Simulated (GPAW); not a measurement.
# Ti K ELNES/XANES of TiAg (P4/mmm) from DFT, part 3 of 3

Aim: the dependence of the Ti K near-edge features of TiAg (P4/mmm) on volume.

GPAW 26.7.0; X-ray absorption from dipole matrix elements to empty bands, plane-wave PAW PBE.

So far. Step 4 (Spectrum with XCH, Ti atom 2): The total-energy difference is 4983.29 eV. One term is added: -22.82 eV, since the hole is spin-paired here and a spin-polarised one costs that much less in the free atom (computed apart). The photon energy is then 4960.47 eV. The tabulated edge of the element is 4966 eV. The functional leaves an error of a few eV in such absolute values. Step 6 (Spectrum with XCH, Ti atom 2): This run also has another mesh (7×7×7 against 6×6×6), so the 11 % r.m.s.

**7. Reference energy of the supercell**

Level of this step: plane-wave PAW DFT, PBE, self-consistent field (GPAW).

The cell changes for the next run, so it gets a reference energy of its own.

The cell differs from the one that the last finished run ended in (a 5.606 → 5.726 Å, b 5.606 → 5.726 Å, c 5.606 → 5.726 Å).

scf.py reads:

```python
import numpy as np
from ase import Atoms
from ase.parallel import parprint, paropen
from gpaw import GPAW, PW, FermiDirac, Mixer, MixerDif, setup_paths
from gpaw.test import gen
setup_paths.insert(0, '.')
gen('Ti', name='nch1s', xcname='PBE', corehole=(1, 0, 0), write_xml=True)
from gpaw.mpi import world
world.barrier()

atoms = Atoms('Ag4Ti4',
    cell=[[2.87268486, 2.87268486, 4.03581537],
     [-2.87268486, 2.87268486, -4.03581537],
     [-2.87268486, 2.87268486, 4.03581537]],
    scaled_positions=[[0, 0, 0],
     [0.5, 0.5, 0],
     [0, 0.5, 0.5],
     [0.5, 0, 0.5],
     [0.5, 0, 0],
     [0, 0.5, 0],
     [0.5, 0.5, 0.5],
     [0, 0, 0.5]],
    pbc=True)
atoms.calc = calc = GPAW(legacy_gpaw=True, mode=PW(430), xc='PBE', setups={4: 'nch1s'},
    kpts={'size': (6, 6, 6), 'gamma': True}, occupations=FermiDirac(0.1),
    charge=0, mixer=Mixer(0.1, 5, 50), maxiter=150,
    convergence={'density': 0.0001}, txt='scf.txt')
energy = atoms.get_potential_energy() + calc.get_reference_energy()
ef = calc.get_fermi_level()
out = dict(energy=energy, fermi=ef, forces=atoms.get_forces().tolist())
parprint(f'all-electron energy {energy:.4f} eV, Fermi level {ef:.4f} eV')
ev = np.array([[calc.get_eigenvalues(k, s) for k in range(len(calc.get_ibz_k_points()))] for s in range(calc.get_number_of_spins())])
out['homo'], out['lumo'], out['counts'] = ev[ev < ef].max(), ev[ev > ef].min(), sorted(set((ev < ef).sum((0, 2)).tolist()))
out['filled'] = (ev[:, 0] < ef).sum(1).tolist()
import json
with paropen('out.json', 'w') as f:
    json.dump(out, f)
```

On the command line:

```
$ OMP_NUM_THREADS=1 mpirun -n 2 gpaw python scf.py
```

Numbers of over 12 decimals in the logs are rounded to 6 here.

Output:

```text
Input parameters:
  convergence: {density: 0.0001}
  kpts: {gamma: True,
         size: (6, 6, 6)}
  maxiter: 150
  mixer: {backend: pulay,
          beta: 0.1,
          method: separate,
          nmaxold: 5,
          weight: 50}
  mode: {ecut: 430.0,
         name: pw}
  occupations: {fixmagmom: False,
                name: fermi-dirac,
                width: 0.1}
  setups: {4: nch1s}
  xc: PBE

Initialize ...

[...]
4s(2) :    -0.164137     0.992018
3p(6) :    -1.428160     0.433832
4p(0) :    -0.053893     0.982293
3d(2) :    -0.156485     0.588344
*d    :     0.843515
--------------------------------

Diagonalizing with gridspacing h=0.050

state   all-electron     PAW
-------------------------------
3s:      -2.301366    -2.301666
3p:      -1.428160    -1.428851
3d:      -0.156485    -0.156983
*f:                    0.063889
-------------------------------
all-electron energy -671324.5047 eV, Fermi level 9.0416 eV
[key lines of the parts left out:]
Converged after 18 iterations.
Dipole moment: (0.000000, -0.000000, 0.000000) |e|*Ang
Free energy:    -37.333935
Fermi level: 9.04159
```

Elapsed: 4.5 min, on 2 MPI ranks of Arm Neoverse V1, shared host; peak memory 0.42 GiB; 9 min of CPU time.

Reference energy: -671324.505 eV with the cores included.

**8. Spectrum with XCH, Ti atom 2**

Shorter bonds are expected to push antibonding states and scattering resonances up, and longer ones down; the cell is scaled to test that.

Changed against the first core-hole run: volume scale from 1 to 0.97.

xas.py reads:

```python
import numpy as np
from ase import Atoms
from ase.parallel import parprint, paropen
from gpaw import GPAW, PW, FermiDirac, Mixer, MixerDif, setup_paths
from gpaw.test import gen
setup_paths.insert(0, '.')
gen('Ti', name='fch1s', xcname='PBE', corehole=(1, 0, 1), write_xml=True)
from gpaw.mpi import world
world.barrier()

atoms = Atoms('Ag4Ti4',
    cell=[[2.87268486, 2.87268486, 4.03581537],
     [-2.87268486, 2.87268486, -4.03581537],
     [-2.87268486, 2.87268486, 4.03581537]],
    scaled_positions=[[0, 0, 0],
     [0.5, 0.5, 0],
     [0, 0.5, 0.5],
     [0.5, 0, 0.5],
     [0.5, 0, 0],
     [0, 0.5, 0],
     [0.5, 0.5, 0.5],
     [0, 0, 0.5]],
    pbc=True)
atoms.calc = calc = GPAW(legacy_gpaw=True, mode=PW(430), xc='PBE', setups={4: 'fch1s'},
    kpts={'size': (6, 6, 6), 'gamma': True}, occupations=FermiDirac(0.1),
    charge=-1, mixer=Mixer(0.1, 5, 50), maxiter=150,
    convergence={'density': 0.0001}, txt='scf.txt')
energy = atoms.get_potential_energy() + calc.get_reference_energy()
ef = calc.get_fermi_level()
out = dict(energy=energy, fermi=ef, forces=atoms.get_forces().tolist())
parprint(f'all-electron energy {energy:.4f} eV, Fermi level {ef:.4f} eV')
ev = np.array([[calc.get_eigenvalues(k, s) for k in range(len(calc.get_ibz_k_points()))] for s in range(calc.get_number_of_spins())])
out['homo'], out['lumo'], out['counts'] = ev[ev < ef].max(), ev[ev > ef].min(), sorted(set((ev < ef).sum((0, 2)).tolist()))
out['filled'] = (ev[:, 0] < ef).sum(1).tolist()

from ase.units import Ha
from gpaw.xas import dipole_matrix_elements
nb = int(calc.get_number_of_electrons() / 2) + 102
top, nb = nb, nb + 8 + nb // 12
nscf = calc.fixed_density(kpts={'size': (6, 6, 6), 'gamma': True}, nbands=nb,
    convergence={'bands': top, 'eigenstates': 1e-5}, maxiter=60, txt='nscf.txt')
cell = atoms.cell.array
ops = [cell.T @ U.T @ np.linalg.inv(cell.T) for U in nscf.wfs.kd.symmetry.op_scc]
E = np.arange(-6, 34, 0.1)
fwhm = np.interp(E, [4, 25], [0.94, 3.5])
Y, X, zero, highest = 0, 0, 1e9, 1e9
for spin in range(nscf.get_number_of_spins()):
    wfs = nscf.wfs
    A = dipole_matrix_elements(wfs.setups[4])
    eps = np.zeros((wfs.kd.nibzkpts, nb))
    d = np.zeros((3, A.shape[1], wfs.kd.nibzkpts, nb), complex)
    for kpt in wfs.kpt_u:
        if kpt.s == spin and 4 in kpt.P_ani:
            eps[kpt.k] = kpt.eps_n * Ha
            d[:, :, kpt.k] = (kpt.weight * wfs.nspins / 2) ** 0.5 * np.inner(A, kpt.P_ani[4])
    world.sum(eps)
    world.sum(d)
    T = np.einsum('amkn,bmkn->abkn', d, d.conj()).real
    T = sum(np.einsum('ai,ijkn,bj->abkn', R, T, R) for R in ops) / len(ops)
    empty = eps > ef
    zero, highest = min(zero, eps[empty].min()), min(highest, eps[:, top - 1].min())
    lines = [(eps, T, empty)] if spin == 0 else lines + [(eps, T, empty)]
for eps, T, empty in lines:
    f = np.einsum('aakn->akn', T).reshape(3, -1)
    x = eps.ravel() - zero
    w = np.interp(x, E, fwhm) / 2.35482
    g = np.exp(-0.5 * ((E[:, None] - x) / w) ** 2) / (w * (2 * np.pi) ** 0.5)
    Y = Y + (f * empty.ravel()) @ g.T
    X = X + (f * ~empty.ravel()) @ g.T
out.update(E=E.round(2).tolist(), xas=Y.tolist(), xes=X.tolist(), zero=zero, valid=highest - zero, nk=len(eps), nb=nb)
for i in range(0, len(E), 10):
    parprint(f'{E[i]:7.2f}', *(f'{v:10.3e}' for v in Y[:, i]))
import json
with paropen('out.json', 'w') as f:
    json.dump(out, f)
```

On the command line:

```
$ OMP_NUM_THREADS=1 mpirun -n 2 gpaw python xas.py
```

Output:

```text
Input parameters:
  charge: -1
  convergence: {density: 0.0001}
  kpts: {gamma: True,
         size: (6, 6, 6)}
  maxiter: 150
  mixer: {backend: pulay,
          beta: 0.1,
          method: separate,
          nmaxold: 5,
          weight: 50}
  mode: {ecut: 430.0,
         name: pw}
  occupations: {fixmagmom: False,
                name: fermi-dirac,
                width: 0.1}
  setups: {4: fch1s}
  xc: PBE

[...]
*d    :     0.343888
--------------------------------

Diagonalizing with gridspacing h=0.050

state   all-electron     PAW
-------------------------------
3s:      -2.998602    -2.998884
3p:      -2.109826    -2.110472
3d:      -0.656112    -0.656704
*f:                   -0.028297
-------------------------------
all-electron energy -666341.2864 eV, Fermi level 8.8586 eV
[...]
32.00  3.995e-07  3.995e-07  3.725e-07
  33.00  4.278e-07  4.278e-07  4.152e-07
[key lines of the parts left out:]
Converged after 22 iterations.
Dipole moment: (0.000000, -0.000000, 0.000000) |e|*Ang
Free energy:    -49.707148
Fermi level: 8.85858
```

Wall time 13 min (2 MPI ranks); peak memory 0.82 GiB; 26 min of CPU time.

```
E (eV)  first run  this run
  -2.0       0.00      0.00
  -1.0       0.01      0.01
   0.0       0.50      0.55
   1.0       0.47      0.48
   2.0       0.58      0.58
   3.0       0.59      0.61
   4.0       0.74      0.75
   5.0       0.54      0.55
   6.0       0.48      0.47
   7.0       0.70      0.66
   8.0       0.86      0.83
   9.0       1.12      1.08
  10.0       1.26      1.25
  11.0       1.43      1.40
  12.0       1.55      1.53
  13.0       1.51      1.55
  14.0       1.31      1.38
  15.0       1.08      1.13
  16.0       0.99      0.99
  17.0       1.16      1.09
  18.0       1.38      1.33
  19.0       1.34      1.39
  20.0       1.08      1.16
  21.0       0.90      0.92
  22.0       0.88      0.86
  23.0       0.88      0.87
  24.0       0.83      0.85
  25.0       0.78      0.80
  26.0       0.76      0.77
  27.0       0.75      0.76
  28.0       0.75      0.76
  29.0       0.75      0.75
  30.0       0.77      0.75
  31.0       0.83      0.78
  32.0       0.91      0.85
```

Against the first run the r.m.s. difference is 4 %. The highest intensity below 24 eV goes from 12.3 eV (1.56) to 12.6 eV (1.56).

The photon energy of the zero moves by -0.07 eV.

**9. Supercell without a hole, the energy reference**

The cell changes for the next run, so it gets a reference energy of its own.

The cell differs from the one that the last finished run ended in (a 5.726 → 5.842 Å, b 5.726 → 5.842 Å, c 5.726 → 5.842 Å).

Edit scf.py of step 7 so:

```diff
@@ -11,5 +11,5 @@
 atoms = Atoms('Ag4Ti4',
-    cell=[[2.87268486, 2.87268486, 4.03581537],
-     [-2.87268486, 2.87268486, -4.03581537],
-     [-2.87268486, 2.87268486, 4.03581537]],
+    cell=[[2.93073454, 2.93073454, 4.11736896],
+     [-2.93073454, 2.93073454, -4.11736896],
+     [-2.93073454, 2.93073454, 4.11736896]],
     scaled_positions=[[0, 0, 0],
```

On the command line:

```
$ OMP_NUM_THREADS=1 mpirun -n 2 gpaw python scf.py
```

Output:

```text
Input parameters:
  convergence: {density: 0.0001}
  kpts: {gamma: True,
         size: (6, 6, 6)}
  maxiter: 150
  mixer: {backend: pulay,
          beta: 0.1,
          method: separate,
          nmaxold: 5,
          weight: 50}
  mode: {ecut: 430.0,
         name: pw}
  occupations: {fixmagmom: False,
                name: fermi-dirac,
                width: 0.1}
  setups: {4: nch1s}
  xc: PBE

Initialize ...

[...]
4s(2) :    -0.164137     0.992018
3p(6) :    -1.428160     0.433832
4p(0) :    -0.053893     0.982293
3d(2) :    -0.156485     0.588344
*d    :     0.843515
--------------------------------

Diagonalizing with gridspacing h=0.050

state   all-electron     PAW
-------------------------------
3s:      -2.301366    -2.301666
3p:      -1.428160    -1.428851
3d:      -0.156485    -0.156983
*f:                    0.063889
-------------------------------
all-electron energy -671324.5283 eV, Fermi level 8.2826 eV
[key lines of the parts left out:]
Converged after 16 iterations.
Dipole moment: (-0.000000, 0.000000, -0.000000) |e|*Ang
Free energy:    -37.370305
Fermi level: 8.28260
```

Run time: 4 min. Hardware: 2 MPI ranks; peak memory 0.41 GiB.

Reference energy: -671324.528 eV with the cores included.

**10. Spectrum with XCH, Ti atom 2**

Shorter bonds are expected to push antibonding states and scattering resonances up, and longer ones down; the cell is scaled to test that.

Changed against the first core-hole run: volume scale from 1 to 1.03.

Edit xas.py of step 8 so:

```diff
@@ -11,5 +11,5 @@
 atoms = Atoms('Ag4Ti4',
-    cell=[[2.87268486, 2.87268486, 4.03581537],
-     [-2.87268486, 2.87268486, -4.03581537],
-     [-2.87268486, 2.87268486, 4.03581537]],
+    cell=[[2.93073454, 2.93073454, 4.11736896],
+     [-2.93073454, 2.93073454, -4.11736896],
+     [-2.93073454, 2.93073454, 4.11736896]],
     scaled_positions=[[0, 0, 0],
@@ -37,3 +37,3 @@
 from gpaw.xas import dipole_matrix_elements
-nb = int(calc.get_number_of_electrons() / 2) + 102
+nb = int(calc.get_number_of_electrons() / 2) + 107
 top, nb = nb, nb + 8 + nb // 12
```

On the command line:

```
$ OMP_NUM_THREADS=1 mpirun -n 2 gpaw python xas.py
```

Output:

```text
Input parameters:
  charge: -1
  convergence: {density: 0.0001}
  kpts: {gamma: True,
         size: (6, 6, 6)}
  maxiter: 150
  mixer: {backend: pulay,
          beta: 0.1,
          method: separate,
          nmaxold: 5,
          weight: 50}
  mode: {ecut: 430.0,
         name: pw}
  occupations: {fixmagmom: False,
                name: fermi-dirac,
                width: 0.1}
  setups: {4: fch1s}
  xc: PBE

[...]
*d    :     0.343888
--------------------------------

Diagonalizing with gridspacing h=0.050

state   all-electron     PAW
-------------------------------
3s:      -2.998602    -2.998884
3p:      -2.109826    -2.110472
3d:      -0.656112    -0.656704
*f:                   -0.028297
-------------------------------
all-electron energy -666341.1725 eV, Fermi level 8.1046 eV
[...]
32.00  4.458e-07  4.458e-07  4.384e-07
  33.00  4.784e-07  4.784e-07  4.831e-07
[key lines of the parts left out:]
Converged after 25 iterations.
Dipole moment: (-0.000000, 0.000000, -0.000000) |e|*Ang
Free energy:    -49.607730
Fermi level: 8.10465
```

Elapsed: 14 min, on 2 MPI ranks; peak memory 0.85 GiB; 27 min of CPU time.

```
E (eV)  first run  this run
  -2.0       0.00      0.00
  -1.0       0.01      0.01
   0.0       0.50      0.49
   1.0       0.47      0.46
   2.0       0.58      0.58
   3.0       0.59      0.58
   4.0       0.74      0.70
   5.0       0.54      0.54
   6.0       0.48      0.50
   7.0       0.70      0.73
   8.0       0.86      0.90
   9.0       1.12      1.15
  10.0       1.26      1.29
  11.0       1.43      1.45
  12.0       1.55      1.56
  13.0       1.51      1.47
  14.0       1.31      1.24
  15.0       1.08      1.03
  16.0       0.99      1.02
  17.0       1.16      1.24
  18.0       1.38      1.41
  19.0       1.34      1.28
  20.0       1.08      1.01
  21.0       0.90      0.90
  22.0       0.88      0.90
  23.0       0.88      0.87
  24.0       0.83      0.81
  25.0       0.78      0.76
  26.0       0.76      0.74
  27.0       0.75      0.75
  28.0       0.75      0.75
  29.0       0.75      0.76
  30.0       0.77      0.81
  31.0       0.83      0.88
  32.0       0.91      0.96
```

Against the first run the r.m.s. difference is 3 %. The highest intensity below 24 eV goes from 12.3 eV (1.56) to 12.1 eV (1.56).

The photon energy of the zero moves by +0.07 eV.

**11. The volumes side by side**

```
volume  nearest distance (Å)  shift of the zero (eV)  maximum 1 (eV above own zero)  maximum 2 (eV above own zero)  maximum 3 (eV above own zero)  maximum 4 (eV above own zero)
  0.91                 2.803                   -0.23                            0.4                            4.2                           13.2                           19.4
  0.97                 2.863                   -0.07                            0.3                            4.0                           12.6                           18.7
     1                 2.892                   +0.00                            0.4                            3.9                           12.3                           18.4
  1.03                 2.921                   +0.07                            0.4                            3.8                           12.1                           18.1
```

The curves, each shifted by its zero's change so that they share one photon-energy axis, counted from the zero at V × 1:

```
E (eV)  V × 0.91  V × 0.97  V × 1  V × 1.03
  -2.0      0.00      0.00   0.00      0.00
  -1.0      0.04      0.02   0.01      0.01
   0.0      0.76      0.60   0.50      0.44
   1.0      0.49      0.47   0.47      0.47
   2.0      0.61      0.59   0.58      0.57
   3.0      0.62      0.60   0.59      0.58
   4.0      0.74      0.75   0.74      0.71
   5.0      0.62      0.55   0.54      0.54
   6.0      0.47      0.47   0.48      0.49
   7.0      0.61      0.68   0.70      0.72
   8.0      0.81      0.84   0.86      0.88
   9.0      1.03      1.10   1.12      1.14
  10.0      1.25      1.26   1.26      1.27
  11.0      1.39      1.41   1.43      1.44
  12.0      1.51      1.53   1.55      1.56
  13.0      1.57      1.54   1.51      1.48
  14.0      1.47      1.36   1.31      1.26
  15.0      1.24      1.12   1.08      1.04
  16.0      1.03      0.99   0.99      1.01
  17.0      1.02      1.10   1.16      1.22
  18.0      1.23      1.34   1.38      1.41
  19.0      1.39      1.38   1.34      1.29
  20.0      1.28      1.14   1.08      1.03
  21.0      1.01      0.91   0.90      0.90
  22.0      0.83      0.86   0.88      0.90
  23.0      0.81      0.87   0.88      0.87
  24.0      0.85      0.85   0.83      0.81
  25.0      0.83      0.80   0.78      0.76
  26.0      0.80      0.77   0.76      0.74
  27.0      0.79      0.76   0.75      0.75
  28.0      0.79      0.76   0.75      0.75
  29.0      0.78      0.75   0.75      0.76
  30.0      0.76      0.75   0.77      0.81
  31.0      0.74      0.79   0.83      0.88
  32.0      0.76      0.86   0.91      0.95
```

**12. Outcome**

| Quantity | Value |
| --- | --- |
| absorber and edge | Ti K, atom 2 of the ground-state input (counted from 1) |
| surroundings | 8 Ag at 2.89 Å and 4 Ti at 2.90 Å (cuboctahedral, site symmetry 4/mmm) |
| highest intensity below 24 eV | 12.3 eV above the zero, height 1.56 |
| photon energy of the zero, with the added terms | 4960.5 eV (raw 4983.3 eV; uncertain by a few eV) |

What this shows: From V × 0.91 to V × 1.03 the nearest distance grows by 0.118 Å and the zero moves by +0.30 eV. Above their own zero, the maxima move from 0.4 to 0.4 eV, from 4.2 to 3.8 eV, from 13.2 to 12.1 eV and from 19.4 to 18.1 eV. The meshes differ between volumes, which adds to the changes. The Ti K edge of atom 2, with 8 Ag at 2.89 Å and 4 Ti at 2.90 Å (cuboctahedral, site symmetry 4/mmm), has its highest intensity of the first 24 eV at 12.3 eV above the zero, near 4973 eV in photon energy (uncertain by a few eV), 1.6 times the mean level of the first 20 eV (Gaussian full width 0.94 eV up to 4 eV, rising linearly to 3.5 eV at 25 eV). At the Ti K edge of atom 2 polarisation matters most near 1.7 eV, where the curves differ by 0.5 on this scale. The strongest dipole feature below the main edge lies at 3.9 eV (height 0.74); the site has an inversion centre, so it comes from p states mixed with the neighbours' empty states, not from local p–d mixing. Quadrupole 1s→3d transitions, which feed the pre-edge, are not in the dipole spectrum. The holes are only 5.8 Å apart, so the shape is probably not converged with cell size; no larger cell was run here. The mesh is coarse (0.26 Å⁻¹ between points), so small maxima may be mesh ripples. Lifetime broadening is put in by hand, and intensities beyond about 20 eV depend on it and on the partial waves. The structure is a published determination, not relaxed.

[Banner, clock and machine lines of the logs are left out without a mark of their own.]

[Logs are printed without paths, hosts, clocks, repeated set-up lines and the standing remarks that a program may print on its own settings, such as how far it seeks lower states.]

[Hosts, paths, dates, database ids (printed as entryN), source tags and the programs' standing remarks are cut or masked in the printed files.]

[Lists of maxima count a maximum above −3 eV only where it reaches 4 % of the highest in the window and stands out from its surroundings by 2 % of it (1.5 % where it reaches 55 %); shoulders and weaker maxima are passed over, and of the rest the first, up to two pre-edge ones and the few strongest are named.]
